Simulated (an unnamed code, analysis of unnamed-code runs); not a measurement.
Entries from a set of simulations; values are calculated unless marked as measured.

### Does the charge change how O moves in AlBO3 (R-3c)?

The cell holds 79 atoms: 16 Al, 16 B and 47 O. Its edges and angles: a = 10.516 Å, b = 10.516 Å, c = 10.516 Å, α = 50.4°, β = 50.4°, γ = 50.4°. It derives from AlBO3 (space group R-3c). Nearest the centre at fractional (0.702, 0.548, 0.125): B62 at 0.63 Å, O79 at 1.12 Å, O26 at 2.02 Å, Al42 at 2.28 Å, Al21 at 2.31 Å, O45 at 2.40 Å, O67 at 2.44 Å, O46 at 2.47 Å.

| Item | Value |
| --- | --- |
| method | plane-wave PAW DFT, PBEsol; nudged elastic band between two relaxed defect structures (and 2 further levels or steps) |
| program | unnamed code and analysis of the unnamed code runs 0.2.0 |
| settings of one run | cutoff 420 eV, 1×1×1 k-mesh, hop length ideal 2.38993 Å, images 5, climbing True, optimiser quadratic models, initial path idpp, NEB f tol 0.04 eV/Å |
| cost | 2 runs, 13 min in all on 4 threads of Intel Xeon Platinum 8559C (Emerald Rapids), shared host (the runs of this entry) |
| notes | One k-point samples the zone, so gaps and level spacings can miss the band edges. The program’s warnings: symmetry auto disabled. |
| barrier at charge plus 2 | 1.45 eV |
| barrier at charge 0 | 4.16 eV |

The barrier is lowest at charge +2 (1.45 eV) and highest at 0 (4.16 eV). No image-charge correction is applied.

[Hosts, paths, dates, database ids (printed as entryN), source tags and the programs' standing remarks are cut or masked in the printed files.]
